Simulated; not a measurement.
**Bands by layer and vacuum level of the (311) face of fcc Sr (9-atom slab)**

Wanted: the bands by layer, the work function or ionisation potential, and valence spectra of the (311) face of fcc Sr (9-atom slab).

Calculated with an electronic-structure code; DFT, PBE, plane-wave PAW, default files, scalar-relativistic.

**1. Set-up**

Symmetry: Fm-3m, No. 225, cubic system. The conventional cell has a = 6.085 Å, b = 6.085 Å, c = 6.085 Å, α = 90.00°, β = 90.00°, γ = 90.00°. Nearest to Sr lie 12 Sr at 4.30 Å.

**2. The crystal that the slab is cut from**

The crystal itself, as given and without relaxation, is the reference for what the surface changes.

The input, input.yaml:

```yaml
crystal:
  lattice:
    - [0.0, 3.04235, 3.04235]
    - [3.04235, 0.0, 3.04235]
    - [3.04235, 3.04235, 0.0]
  atoms:
    - { symbol: Sr, position: [0.0, 0.0, 0.0] }
kpoints:
  mp_grid: { grid: [12, 12, 12] }
scf:
  occupations: { method: fermi_dirac, width: 0.05 }
  n_extra_bands: 12
hamiltonian:
  xc: pbe
  pseudopotentials: { kind: paw }
output:
  forces: true
  stress: true
  efg: { contact_densities: true }
  dos:
    projected: true
    de: 0.05
    e_range: [-30, 12]
    nscf_kmesh: { grid: [16, 16, 16] }
```

On the command line:

```
> dft run input.yaml --threads 4 --pin off --max-ram 12288MiB --backend cpu --events-out ev --progress --plain --runs-dir out
```

Numbers of over 12 decimals in the logs are rounded to 6 here.

The program printed:

```text
scf.n_extra_bands = 12 over 5 filled bands (N_el = 10.0): the run solves 17 bands
Sr: output.efg is read without spin–orbit coupling, which moves field gradients at and beside such atoms by some per cent and up to a factor of two; PAW files take it under magnetization.noncollinear and magnetization.spin_orbit
Engine: dft, aarch64-unknown-linux-gnu
Pseudopotentials: kind: paw
Pseudopotential: Sr, paw, valence charge 10, recommended cutoff 420 eV (normal), Sr.paw
Functional definition: PBE
  parameter kappa = 0.804
  parameter beta = 0.066725
  exchange = pbe_x(kappa = kappa, mu = beta*pi^2/3)
  correlation = pbe_c(beta = beta)
Crystal: 1 atoms, lattice volume = 56.319 Å³
Basis set: ecut = 420 eV, 1067 PW (Γ), exchange–correlation on 60×60×60 points (8 copies of the dense FFT grid, shifted against one another)
Bands: 17, of which v1, the nominal top of the filled ones, is band 5 counted from 1 (4 counted from 0)
Symmetry: 48 space group operations
Space group: Fm-3m (ITA 225), of the structure as read, at distance tolerance 3.8e-5 Å
k-points: 72 of 1728
Non-local potential: Sr, projectors of the file, l = 0: 3, l = 1: 2, l = 2: 2
PAW form: soft (Blöchl's): semilocal exchange-correlation on the pseudo side does not see the compensation charge
PAW one-centre angular grid: Sr, 110 points (default); XC on 64 Gauss nodes
Initial density: superposition of atomic densities (neutral atoms: chi_scale 0, normalization atom), corrected by the library's trained network
Initial wavefunctions: pseudopotential atomic-orbital guess
Functional: x = pbe(κ = 0.804, μ = 0.219515), c = pbe(β = 0.066725)
SCF iter   1: F=—  HF=-3544.223804 eV  |F-HF|=—  |Δ(HF+E_count)|=         —  Δρ=9.03e-4  dr2=7.43e-4  ethr=1.77e-3  ⟨swp⟩=7.3  Hψ=8809  notcnv=0  defer=156
preconditioner: auto → none  [metal: Δε(μ)=0.017 eV  Ē_g=8.130 eV  σ=0.050 eV  W_gap=0.09  n_scr=8 (ndim 8)  ℏωp=7.0 eV  f_vac=0.000  D(μ)=1.58/eV (n_scr^D=14)  sad-step TF]
SCF iter   2: F=—  HF=-3544.224428 eV  |F-HF|=—  |Δ(HF+E_count)|=   6.24e-4  Δρ=5.26e-4  dr2=3.04e-4  ethr=7.43e-6  ⟨swp⟩=2.5  Hψ=2188  notcnv=0  defer=218
SCF iter   3: F=—  HF=-3544.224480 eV  |F-HF|=—  |Δ(HF+E_count)|=   5.20e-5  Δρ=2.41e-4  dr2=5.84e-5  ethr=3.04e-6  ⟨swp⟩=1.0  Hψ=908  notcnv=0  defer=218
SCF iter   4: F=—  HF=-3544.224457 eV  |F-HF|=—  |Δ(HF+E_count)|=   2.34e-5  Δρ=1.15e-4  dr2=8.91e-6  ethr=5.84e-7  ⟨swp⟩=2.0  Hψ=1207  notcnv=0  defer=218
SCF iter   5: F=—  HF=-3544.224454 eV  |F-HF|=—  |Δ(HF+E_count)|=   3.01e-6  Δρ=2.20e-5  dr2=3.29e-7  ethr=8.91e-8  ⟨swp⟩=2.7  Hψ=1263  notcnv=0  defer=218
SCF iter   6: F=-3544.224454 eV  HF=-3544.224454 eV  |F-HF|=2.50e-8  |Δ(HF+E_count)|=   1.45e-7  Δρ=7.25e-6  dr2=3.44e-8  ethr=1.00e-9  ⟨swp⟩=10.9  Hψ=7049  notcnv=0
SCF 1 converged in 6 iterations: F = -3544.224454 eV  dr2 = 3.44e-8
  greatest PAW one-centre occupation: 0.988 electrons in one spin orbital (limit 2), on the Sr atom at site 0 (counted from 0), in its partial waves of l = 0
NSCF: frozen V_eff on 145 k-points
SCF converged after 6 iterations
Free energy (F): -3544.224454 eV
Harris-Foulkes:  -3544.224454 eV  (|F-HF|=2.50e-8)
Internal energy: -3544.212057 eV  (E = F + TS)
E sigma→0 (E₀):  -3544.218255 eV
Entropy (-TS):   -0.012397 eV (-12.397 meV/atom)
Fermi energy:    4.900601 eV
--- Per-component energies (eV) ---
  E_band       = -138.259063
  E_kinetic    = 241.230201
  E_local      = -777.351445  (includes V_loc(G=0)·N_el)
  E_nonlocal   = 202.835907
  E_hartree    = 197.432507
  E_xc         = -171.135458
  E_vxc        = -159.123313  (∫ρ·V_xc dr)
  E_paw        = -2694.712317  (= ΣΔE_a)
  E_vpaw       = -40.710868  (= ΣTr[D̂ρ^β])
  E_aug_tail   = -0.000001  (compensation charges beyond the density's cutoff)
  E_ewald      = -542.511450
  E_smearing   = -0.012397  (= −TS)
  E_closure    = 0.000000  (closes the sum)
  Σ components = -3544.224454   (vs F -3544.224454, Δ=0.00e0)
--- Forces (eV/Å), atoms counted from 1 ---
  atom   1  Sr    -0.00000000    -0.00000000     0.00000000
  max |Σ_I F_I| component: 5.55e-32 eV/Å
--- Stress (GPa, compression-positive) ---
       -0.302596       0.000000      -0.000000
       -0.000000      -0.302596      -0.000000
       -0.000000      -0.000000      -0.302596
  P = ⅓ Tr σ = -0.3026 GPa (-3.026 kbar)
--- PAW observables at the nuclei: V_zz in 10²¹ V/m², potentials from the cell's mean, atoms counted from 1 ---
  atom   1  Sr V_zz =    +0.000000   η = 0.0000   by run symmetry: forbidden
            electrostatic potential = -5503.309848 V   contact ρ = 401087.283669 e/Å³
--- Band table (eV; the first three rows and the last of 72) ---
  k-point 0: bands = [... 1 lower, -13.6210, -13.6210, -13.6210, 1.2992, 7.2329, 7.2329, 7.2329, 8.6634, ... 8 higher]
  k-point 1: bands = [... 1 lower, -13.6334, -13.6227, -13.6227, 1.4085, 7.0601, 7.2842, 7.2842, 8.5939, ... 8 higher]
  k-point 2: bands = [... 1 lower, -13.6669, -13.6272, -13.6272, 1.7263, 6.6494, 7.3838, 7.3838, 8.4946, ... 8 higher]
  k-point 71: bands = [... 1 lower, -13.7389, -13.7389, -13.6885, 4.9906, 5.5276, 5.5276, 7.0954, 9.9762, ... 8 higher]
```

Wall time 2.4 s (4 threads of Arm Neoverse V1, shared host); peak memory 0.35 GiB.

This step gave:

| Quantity | Value |
| --- | --- |
| free energy | -3544.2245 eV |
| energy at zero smearing | -3544.2183 eV |
| smearing term TS | 0.01240 eV |
| Fermi energy | 4.901 eV |
| symmetry operations | 48 |
| pressure | -0.3026 GPa |
| zero of energy | Fermi level |
| share of occupied states in no projected shell | 0.0521 of the occupied states in the window |
| DOS at the Fermi level | 1.048 states/eV/cell |

The spectra weight each projected shell by its atomic cross section (Dirac–Hartree–Slater) and angular factor, for unpolarised light with the analyser at 54.7° from the beam. Broadening, on top of any smearing of the DOS itself: a Gaussian of 0.1 eV and a Lorentzian of 0.2 eV plus 0 times the binding energy (full widths), Fermi edge at 20 K. Curves are cut 10 eV under the photon energy, above any shell that the free atom's threshold puts out of reach, or at the lower edge of the window: 11.2 eV at 21.2 eV, 20.2 eV at 100 eV, 20.2 eV at 1486.7 eV, 20.2 eV at 2150 eV and 20.2 eV at 8047.8 eV. Dipole terms alone, which is rough above 3 keV; no background, satellites or final-state effects.

How the area divides among the shells (%):

```tsv
shell	21.2 eV	100 eV	1486.7 eV	2150 eV	8047.8 eV
Sr 5s	4.3	4.8	2.3	2.6	5.5
Sr 4p	0.0	92.6	96.8	96.8	94.3
Sr 4d*	95.6	2.6	0.9	0.6	0.2
```

At the Fermi level the DOS is 1.05 states/eV a cell.

**3. Relaxing the atoms**

System of this step: Sr. The cell holds 9 atoms: 9 Sr. Cell: a = 4.303 Å, b = 9.621 Å, c = 27.677 Å, α = 90.0°, β = 90.0°, γ = 132.1°. It derives from Sr. How the cell was made: stoichiometric; both faces alike. Regions: L1, 1 atom (1 Sr); L2, 1 atom (1 Sr); L3, 1 atom (1 Sr); mid, 1 atom (1 Sr); rest, 5 atoms (5 Sr). Vacuum lies along c.

Levels and vacuum steps follow bond lengths, so the atoms are relaxed first. 3 atoms are held to stand for the bulk.

The input, input.yaml:

```yaml
crystal:
  lattice:
    - [4.3025326315, 0.0, 0.0]
    - [-6.4537989472, 7.1349431934, 0.0]
    - [0.0, 0.0, 27.6768486268]
  atoms:
    - { symbol: Sr, position: [0.363636364, 0.575757576, 0.765146672] }
    - { symbol: Sr, position: [0.181818182, 0.121212121, 0.698860004] }
    - { symbol: Sr, position: [0.0, 0.666666667, 0.632573336] }
    - { symbol: Sr, position: [0.818181818, 0.212121212, 0.566286668] }
    - { symbol: Sr, position: [0.636363636, 0.757575758, 0.5] }
    - { symbol: Sr, position: [0.454545455, 0.303030303, 0.433713332] }
    - { symbol: Sr, position: [0.272727273, 0.848484848, 0.367426664] }
    - { symbol: Sr, position: [0.090909091, 0.393939394, 0.301139996] }
    - { symbol: Sr, position: [0.909090909, 0.939393939, 0.234853328] }
kpoints:
  mp_grid: { grid: [10, 10, 1] }
scf:
  occupations: { method: fermi_dirac, width: 0.05 }
  n_extra_bands: 9
hamiltonian:
  xc: pbe
  pseudopotentials: { kind: paw }
output:
  forces: true
  write_potential: true
  volumetric_format: []
relax:
  f_tol: 0.03
  max_steps: 45
  constraints: [{ sites: [3, 4, 5] }]
```

The program printed:

```text
[...]
Crystal: 9 atoms, lattice volume = 849.633 Å³
Basis set: ecut = 420 eV, 16629 PW (Γ), exchange–correlation on 60×144×384 points (8 copies of the dense FFT grid, shifted against one another)
Bands: 54, of which v1, the nominal top of the filled ones, is band 45 counted from 1 (44 counted from 0)
Symmetry: 4 space group operations
[...]
k-points: 31 of 100
[...]
SCF iter   1: F=—  HF=-31896.655501 eV  |F-HF|=—  |Δ(HF+E_count)|=         —  Δρ=3.12e-3  dr2=5.66e0  ethr=1.77e-3  ⟨swp⟩=16.0  Hψ=10188  notcnv=0
[...]
SCF iter   6: F=-31896.495924 eV  HF=-31896.495927 eV  |F-HF|=3.76e-6  |Δ(HF+E_count)|=   3.81e-6  Δρ=1.44e-5  dr2=6.89e-6  ethr=2.50e-8  ⟨swp⟩=17.2  Hψ=19441  notcnv=0
SCF 1 converged in 6 iterations: F = -31896.495924 eV  dr2 = 6.89e-6
[...]
relax step   1: F+E_penalty+E_count = -31896.49592373 eV  Δ(F+E_penalty+E_count) = +0.000e0 eV  max|allowed force component| = 1.190e-1 eV/Å  Δτ_max = 0.0000 Å  (6 SCF iters, dr2 threshold 2.25e-5 eV, accepted)
[...]
iter 1 solved again at ethr=5.87e-5 eV; its pass at ethr=3.10e-3 eV (dr2=5.29e-2 eV) is discarded
[...]
SCF iter   6: F=-31896.510642 eV  HF=-31896.510642 eV  |F-HF|=2.59e-8  |Δ(HF+E_count)|=   2.56e-7  Δρ=1.75e-6  dr2=8.85e-8  ethr=1.11e-10  ⟨swp⟩=12.8  Hψ=16647  notcnv=0
SCF 2 converged in 6 iterations: F = -31896.510642 eV  dr2 = 8.85e-8
relax step   2: F+E_penalty+E_count = -31896.51064218 eV  Δ(F+E_penalty+E_count) = -1.472e-2 eV  max|allowed force component| = 8.238e-2 eV/Å  Δτ_max = 0.0668 Å  (6 SCF iters, accepted)
SCF iter   1: F=—  HF=-31896.523338 eV  |F-HF|=—  |Δ(HF+E_count)|=         —  Δρ=1.09e-3  dr2=1.34e-1  ethr=1.45e-3  ⟨swp⟩=7.5  Hψ=4905  notcnv=0
[...]
SCF iter   8: F=-31896.521688 eV  HF=-31896.521688 eV  |F-HF|=2.25e-8  |Δ(HF+E_count)|=   8.03e-8  Δρ=1.37e-6  dr2=3.78e-8  ethr=1.11e-10  ⟨swp⟩=13.6  Hψ=14744  notcnv=0
SCF 3 converged in 8 iterations: F = -31896.521688 eV  dr2 = 3.78e-8
relax step   3: F+E_penalty+E_count = -31896.52168775 eV  Δ(F+E_penalty+E_count) = -1.105e-2 eV  max|allowed force component| = 1.584e-2 eV/Å  Δτ_max = 0.1461 Å  (8 SCF iters, accepted)
NSCF: frozen V_eff on 31 k-points
the band table was solved once a step of the walk had ended and its energy, with any forces and stress, was formed, with the checks that follow a solve (9337 applications of the Hamiltonian). They found nothing against the state; the energy, forces and stress were not computed again (output.eigenvalues in the input reference)
WARN: The output density's exchange-correlation potential varies sharply where the density is thin. Do not read a vacuum level from v_tot or v_xc, or from such a field of the output density. On a cell that repeats whose density bears no net charge and no dipole along the vacuum's axis use v_es (v_loc + v_h of the components); under efield.dipole_correction with no amplitude use v_es + v_field, which holds any externa [...]
SCF converged after 8 iterations
Free energy (F): -31896.521688 eV
[...]
Internal energy: -31896.422334 eV  (E = F + TS)
E sigma→0 (E₀):  -31896.472011 eV
Entropy (-TS):   -0.099354 eV (-11.039 meV/atom)
Fermi energy:    2.017793 eV
[...]
--- Forces (eV/Å), atoms counted from 1 ---
  atom   1  Sr    -0.00000000    -0.00898425     0.01391727
  atom   2  Sr     0.00000000     0.00399027     0.00457194
  atom   3  Sr     0.00000000     0.00118883    -0.01583867
  atom   4  Sr     0.00000000     0.00739111    -0.05997136
  atom   5  Sr    -0.00000000     0.00000000     0.00000000
  atom   6  Sr    -0.00000000    -0.00739111     0.05997136
  atom   7  Sr    -0.00000000    -0.00118883     0.01583867
  atom   8  Sr    -0.00000000    -0.00399027    -0.00457194
  atom   9  Sr     0.00000000     0.00898425    -0.01391727
  max |Σ_I F_I| component: 8.67e-18 eV/Å
--- Band table (eV; the first three rows and the last of 31) ---
  k-point 0: bands = [... 41 lower, 1.0570, 1.3191, 1.7045, 1.7416, 1.9753, 2.0690, 2.1233, 2.2285, ... 5 higher]
  k-point 1: bands = [... 41 lower, 0.9733, 1.1823, 1.5251, 1.7600, 2.0181, 2.1089, 2.1909, 2.3045, ... 5 higher]
  k-point 2: bands = [... 41 lower, 0.7813, 1.0283, 1.2301, 1.5950, 2.1411, 2.1975, 2.2958, 2.3888, ... 5 higher]
  k-point 30: bands = [... 41 lower, 1.3460, 1.4480, 1.7174, 1.9936, 2.0810, 2.1883, 2.2492, 2.3537, ... 5 higher]
--- Relaxed structure (3 steps of the walk, 3 accepted, 0 SCFs on fresh bases) ---
  F+E_penalty+E_count = -31896.52168775 eV   max|allowed force component| = 1.584e-2 eV/Å
  atoms:
    - { symbol: Sr, position: [0.376416, 0.584278, 0.757772] }
    - { symbol: Sr, position: [0.182768, 0.121845, 0.695434] }
    - { symbol: Sr, position: [-0.00233397, 0.665111, 0.631323] }
    - { symbol: Sr, position: [0.818182, 0.212121, 0.566286668] }
    - { symbol: Sr, position: [0.636364, 0.757576, 0.500000] }
    - { symbol: Sr, position: [0.454545, 0.303030, 0.433713] }
    - { symbol: Sr, position: [0.275061, 0.850041, 0.368677] }
    - { symbol: Sr, position: [0.089960, 0.393306, 0.304566] }
    - { symbol: Sr, position: [0.896311, 0.930874, 0.242228] }
```

Run time: 74 s. Hardware: 4 threads; peak memory 1.9 GiB.

Relaxation path:

```tsv
step	energy less that of the first step (eV)	largest force component (eV/Å)
1	0.0000	0.1190
2	-0.0147	0.0824
3	-0.0258	0.0158
```

Forces are held to the 4 operations that the run works with; a distortion that breaks them can't arise in this run.

The atoms that moved most (Å):

```tsv
atom	dx	dy	dz	length
Sr1	0.000	0.061	-0.204	0.213
Sr9	0.000	-0.061	0.204	0.213
Sr2	0.000	0.005	-0.095	0.095
Sr8	0.000	-0.005	0.095	0.095
Sr7	0.000	0.011	0.035	0.036
Sr3	0.000	-0.011	-0.035	0.036
```

Numbers from this step:

| Quantity | Value |
| --- | --- |
| free energy | -31896.5217 eV |
| energy at zero smearing | -31896.4720 eV |
| smearing term TS | 0.09935 eV |
| Fermi energy | 2.018 eV |
| symmetry operations | 4 |
| work function, upper face | 2.477 eV |
| work function, lower face | 2.477 eV |

The relaxation ends 2.9 meV an atom lower, with a largest force component of 0.016 eV/Å on the free atoms.

[end of part 1 of 3]

[Logs are printed without paths, hosts, clocks, repeated set-up lines and the standing remarks that a program may print on its own settings, such as how far it seeks lower states.]

[Hosts, paths, dates, database ids (printed as entryN), source tags and the programs' standing remarks are cut or masked in the printed files.]

[Maps of the electrostatic potential energy from the program leave out the sawtooth potential of an applied field or a dipole correction, so their vacuum need not be flat; work functions include it.]
